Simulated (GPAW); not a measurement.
F (C2/m), treated twice.

The structure is monoclinic, space group C2/m (No. 12). Conventional cell: a = 5.301 Å, b = 3.035 Å, c = 7.047 Å, α = 90.00°, β = 107.37°, γ = 90.00°. F has 1 F at 1.41 Å nearest. F has 1 F at 1.41 Å nearest.

```
F
1.0
     2.65049   -1.51732    0.00000
     2.65049    1.51732    0.00000
    -2.10342    0.00000    6.72611
F
4
Direct
  0.50450 0.50450 0.40085
  0.08536 0.08536 0.09860
  0.49550 0.49550 0.59915
  0.91464 0.91464 0.90140
```

The cell and positions are those that the Materials Project relaxed with its own functionals (PBE, PBE+U or r2SCAN), kept fixed.

The first (GPAW, G0W0 on LDA, PAW, 4×4×2 mesh, 84 bands, screening to 78 eV, Godby-Needs plasmon pole) moved the gap on the mesh from 2.33 eV to 8.90 eV.

**Question.** What gap does the second give (GPAW, one-shot Hartree-Fock on LDA, PAW, 4×4×2 mesh, static)?

18.46 eV, that is +9.57 eV from the first. Without screening, exchange opens the gap far too much.

The 4×4×2 mesh is coarse for this cell, which bears on the long-range parts of exchange and screening.

Measured cost of this study's runs, whether or not they are used above (GPAW, F, 4 atoms, cutoff 600 eV), all on 4 MPI ranks of Arm Neoverse V1, shared host:

| run | level | k-mesh | bands | screening cutoff | frequencies | wall time |
| --- | --- | --- | --- | --- | --- | --- |
| SCF | LDA | 10×10×4 | – | – | – | 24 s |
| states at fixed density | LDA | 4×4×2 | 192 | – | – | 31 s |
| G0W0 | LDA | 4×4×2 | 84 | 78 eV | plasmon pole | 27 s |
| hybrid levels | Hartree-Fock on LDA | 4×4×2 | – | – | – | 3.1 s |

Each time is that of one step. Some steps read the files of earlier runs, which need not all be listed here.

[Paths, hosts, dates, memory and timing lines, banners, echoed tables and standing remarks are left out of the program output.]

[Logs are printed without paths, hosts, clocks, repeated set-up lines and the standing remarks that a program may print on its own settings, such as how far it seeks lower states.]

[Runs of the session that timed out or met a known fault of the program may be left out.]

[Hosts, paths, dates, database ids (printed as entryN), source tags and the programs' standing remarks are cut or masked in the printed files.]
